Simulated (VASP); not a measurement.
# Germanium under hydrostatic strain: the Γ–L separation and the indirect-to-direct crossing

Germanium has an indirect gap, but its conduction minimum at Γ lies only a little above the minima at L. Expansion lowers Γ faster than L, which is why stretched germanium is of interest as a light emitter. I want the rate at which the separation changes, a test of that rate at large expansion, and the strain at which the gap turns direct. I fit a line to five computed rows near rest and keep the row at 6 % volume expansion aside as the test.

## Why a straight line

To first order in the strain $\varepsilon$, a non-degenerate band edge moves as

$$E(\varepsilon)=E(0)+\sum_{ij}\Xi_{ij}\,\varepsilon_{ij}.$$

I drop the second-order terms because the fitted strains stay near 3 % or below.

Symmetry fixes the tensor $\Xi_{ij}$. At Γ no direction is preferred, so $\Xi_{ij}=\Xi_\Gamma\delta_{ij}$. An L valley has one axis $\hat a$, so $\Xi_{ij}=\Xi_d\delta_{ij}+\Xi_u\hat a_i\hat a_j$. Therefore

$$\delta E_\Gamma=\Xi_\Gamma\,\mathrm{Tr}\,\varepsilon,\qquad \delta E_L=\Xi_d\,\mathrm{Tr}\,\varepsilon+\Xi_u\,\hat a\cdot\varepsilon\cdot\hat a .$$

Under hydrostatic strain every length scales by the same factor $\lambda$. With logarithmic strain, $\varepsilon_{ij}=\delta_{ij}\ln\lambda$, so

$$\mathrm{Tr}\,\varepsilon=3\ln\lambda=\ln(V/V_0),\qquad \hat a\cdot\varepsilon\cdot\hat a=\tfrac13\mathrm{Tr}\,\varepsilon .$$

All four L valleys move together. Both minima are counted from the valence top, which cancels in their difference $Y=E(\Gamma)-E(L)$. With $X=\ln(V/V_0)$ in per cent,

$$Y=a+bX,\qquad b=\frac{1}{100}\left(\Xi_\Gamma-\Xi_d-\tfrac13\Xi_u\right).$$

## Least squares

I minimise $S=\sum_i(Y_i-a-bX_i)^2$. Setting $\partial S/\partial a=0$ gives $\sum_i(Y_i-a-bX_i)=0$, hence $a=\bar Y-b\bar X$. With $u_i=X_i-\bar X$ and $w_i=Y_i-\bar Y$, what remains is

$$S=\sum_i(w_i-bu_i)^2=\sum_i w_i^2-2bS_{xy}+b^2S_{xx},$$

where $S_{xy}=\sum_i u_iw_i$ and $S_{xx}=\sum_i u_i^2$. The minimum is at $b=S_{xy}/S_{xx}$.

| quantity | symbol | value | unit | origin |
| --- | --- | --- | --- | --- |
| withheld row, ln(V/V₀) in % | $X^*$ | 5.827 | % | imposed in the run |
| bulk modulus, from the rows next to rest | $B$ | 65.6 | GPa | computed [1] |
| direct gap at Γ | $E_\Gamma^{\rm exp}$ | 0.807 | eV | measured [2] |
| indirect gap | $E_{\rm ind}^{\rm exp}$ | 0.66 | eV | measured [3] |
| cubic lattice constant of the unstrained cell, relaxed with PBEsol | $a_0$ | 5.6690 | Å | computed [4] |

[1] Computed: VASP 6.6.1, plane waves and PAW, PBEsol, atoms relaxed at each strain.

[2] Measured: "Electronic and optical properties of Si$_{x}$Ge$_{1-x-y}$Sn$_{y}$ alloys lattice-matched to Ge" (2021, arXiv:2109.02782); 300 K; photoreflectance; Ge reference; room temperature; average of 10 fitting runs of the PR spectrum.

[3] Measured: "Temperature-dependent photoluminescence in Ge: experiment and theory" (2020, arXiv:2003.00143); 295 K; photoluminescence lineshape fit; high-purity double-side polished wafer, mounted strain-free; Evaluated from Varshni curve hand-adjusted to match PL lineshapes; room-temperature value, model dependent.

[4] Computed: VASP 6.6.1, plane waves and PAW, PBEsol.

The band energies come from the TB-mBJ potential with spin-orbit coupling. This potential is aimed at gaps and gives no forces, so the cells were relaxed with PBEsol.

Minima above the valence top at Γ; X = ln(V/V₀) in %, Y = E(Γ) − E(L); u = X less its mean, w = Y less its mean; the sums of the last two columns are S_xx and S_xy (computed: VASP 6.6.1, plane waves and PAW, TB-mBJ potential with spin-orbit coupling, on cells and atoms relaxed with PBEsol):

| V/V₀ | E(Γ) (eV) | E(L) (eV) | X (%) | Y (eV) | u | w | u² | u·w |
| --- | --- | --- | --- | --- | --- | --- | --- | --- |
| 0.970 | 0.9036 | 0.6986 | −3.046 | 0.2050 | −3.0236 | 0.19344 | 9.142 | −0.5849 |
| 0.985 | 0.7614 | 0.6548 | −1.511 | 0.1066 | −1.4886 | 0.09504 | 2.216 | −0.1415 |
| 1.000 | 0.6227 | 0.6129 | 0.000 | 0.0098 | 0.0224 | −0.00176 | 0.001 | 0.0000 |
| 1.015 | 0.4866 | 0.5722 | 1.489 | −0.0856 | 1.5114 | −0.09716 | 2.284 | −0.1468 |
| 1.030 | 0.3538 | 0.5318 | 2.956 | −0.1780 | 2.9784 | −0.18956 | 8.871 | −0.5646 |
| sum |  |  | −0.112 | 0.0578 |  |  | 22.514 | −1.4378 |
| mean |  |  | −0.0224 | 0.01156 |  |  |  |  |

## The numbers

The slope is

$$b=\frac{S_{xy}}{S_{xx}}=\frac{-1.4378}{22.514}=-0.06386\ \text{eV per \%},$$

or $-6.386$ eV per unit of $\ln(V/V_0)$. The intercept is

$$a=\bar Y-b\bar X=0.01156-(-0.06386)(-0.0224)=0.01013\ \text{eV}.$$

For the row kept aside, the line predicts

$$Y^*=a+bX^*=0.01013+(-0.06386)(5.827)=-0.362\ \text{eV}.$$

At this level of theory the minima cross at

$$X_c=-\frac ab=\frac{0.01013}{0.06386}=0.159\ \%.$$

I do not trust this crossing for the real crystal. The intercept is a small difference of two gaps, and an error of 0.1 eV in one of them, ordinary for this level, moves the crossing by more than 1 %. A constant error in either gap drops out of the slope, but an error that changes with volume does not. The series also includes r2SCAN and HSE06 runs on the same cells. I leave them out, so how far the slope depends on the method stays open here. I assume that it carries over to the real crystal, and take the intercept from the measured room-temperature gaps:

$$a^{\rm exp}=E_\Gamma^{\rm exp}-E_{\rm ind}^{\rm exp}=0.807-0.66=0.147\ \text{eV},$$

$$X_c^{\rm exp}=-\frac{a^{\rm exp}}{b}=\frac{0.147}{0.06386}=2.30\ \%.$$

For the pressure I integrate $dP=-B\,d\ln V$ with constant $B$:

$$P_c=-B\,\frac{X_c^{\rm exp}}{100}=-65.6\times\frac{2.30}{100}=-1.5\ \text{GPa}.$$

The minus sign means tension on all sides.

| quantity | by hand | reference | unit | hand value less reference |
| --- | --- | --- | --- | --- |
| E(Γ) − E(L) at the withheld row | −0.362 | −0.358 (a) | eV | −0.0040 |
| crossing, against linear interpolation between the two computed rows that bracket it (both are among the fitted rows, so this checks the line only) | 0.159 | 0.153 (b) | % | +0.0060 |
| separation at zero strain, computed against measured | 0.01013 | 0.147 (c) | eV | −0.137 |
| lattice constant of the unstrained cell, against measurement (context: the zero of strain) | 5.6690 | 5.6578 (d) | Å | +0.011 (+0.2 %) |

(a) Full calculation: VASP 6.6.1, plane waves and PAW, TB-mBJ potential with spin-orbit coupling, on cells and atoms relaxed with PBEsol.

(b) Full calculation: VASP 6.6.1, plane waves and PAW, TB-mBJ potential with spin-orbit coupling, on cells and atoms relaxed with PBEsol; rows at 0.00 and 1.49 % with separations 0.0098 and −0.0856 eV.

(c) Difference of the two measured gaps in the data table.

(d) Measured: "Tuning superconductivity in nanosecond laser annealed boron doped $Si_{1-x}Ge_{x}$ epilayers" (2024, arXiv:2404.02748); pure germanium; literature experimental value used as input to Vegard's law.

## What the comparison tells me

At the row kept aside the line is 4 meV too low, about 1 % of the shift. The fitted rows suggest why: the two end rows lie slightly above the line, the inner ones on it or below. An upward curvature of that size, growing as the square of the strain, would give a few meV at 6 %. The full calculation bears this out: at 6 % compression, too, the separation lies about 3 meV above the line.

The crossing at this level agrees with interpolation between its neighbouring rows, as it should, since those rows were fitted.

The separation at rest shows the largest miss. The PBEsol cell is 0.2 % too long, or about 0.6 % too large in volume, which by the slope above lowers the separation by about 0.04 eV. That leaves roughly 0.1 eV. I suspect the TB-mBJ band energies, but without a second method beside them I cannot show it. Temperature should explain little of this remainder, because warming shrinks both gaps by similar amounts. For each gap taken alone it does matter. The computed gaps, 0.6227 eV at Γ and 0.6129 eV at L, belong to atoms at rest, while the measured 0.807 and 0.66 eV belong to room temperature. A cold crystal has wider gaps, so both computed values fall further short than these pairs suggest. Γ has the larger error, but the closeness at L is partly an effect of temperature and does not show that L is well described.

My answer for real germanium is therefore a crossing near 2.3 % volume expansion, a value not tested here. The measured indirect gap depends on a lineshape model; a doubt of 0.01 eV there moves the crossing by about 0.2 %. A 10 % error in the slope would move it by a similar amount, and nothing here shows that the error is as small as that. The row kept aside comes from the same potential as the fitted rows, so it tests the straight line, not the rate in the real crystal.

The tension is rougher still. The crystal softens as it expands, but up to this strain the computed pressures stay close to the linear rule, so constant $B$ costs little. PBEsol tends to make such semiconductors too soft, so the real tension is probably somewhat larger.

The crossing is also not yet a useful direct gap. The L valleys are several and heavy, and at room temperature they still hold most of the electrons there. Putting Γ some 0.1 eV below them, a few thermal energies, takes between one and two per cent more volume.

## A neighbouring quantity

The same law gives the Γ–L separation in a film stretched equally along two cube axes. With no shear in the cube axes, each L axis, a body diagonal, still picks up one third of the trace. The separation should then follow the volume change with the same slope, even though the valence top splits. Computing it would test whether the trace alone governs the separation, or whether second-order terms in the unequal strain already matter.

Wall times in the study that this comes from, which may hold more runs than are used here (VASP, Ge, 2 atoms, cutoff 470 eV), on shared hosts:

| run | level | k-mesh | hardware | runs | wall time |
| --- | --- | --- | --- | --- | --- |
| cell relaxation | PBEsol | 9×9×9 | 16 MPI ranks of AMD EPYC 7R43 (Zen 3) | 1 | 9.4 s |
| relaxation of atoms | PBEsol | 9×9×9 | 4 MPI ranks of AMD EPYC 7R43 (Zen 3) | 8 | 8.4 to 11 s each |
| SCF and bands | TB-mBJ, spin-orbit | 7×7×7 | 4 MPI ranks of AMD EPYC 7R43 (Zen 3) | 9 | 95 s to 2.7 min each |
| SCF and bands | r2SCAN | 7×7×7 | 4 MPI ranks of AMD EPYC 7R43 (Zen 3) | 9 | 41 to 57 s each |
| SCF | PBEsol | 5×5×5 | 4 MPI ranks of AMD EPYC 7R43 (Zen 3) | 9 | 3.6 to 5.4 s each |
| SCF and bands | HSE06 | 5×5×5 | 4 MPI ranks of AMD EPYC 7R43 (Zen 3) | 9 | 18 to 20 min each |
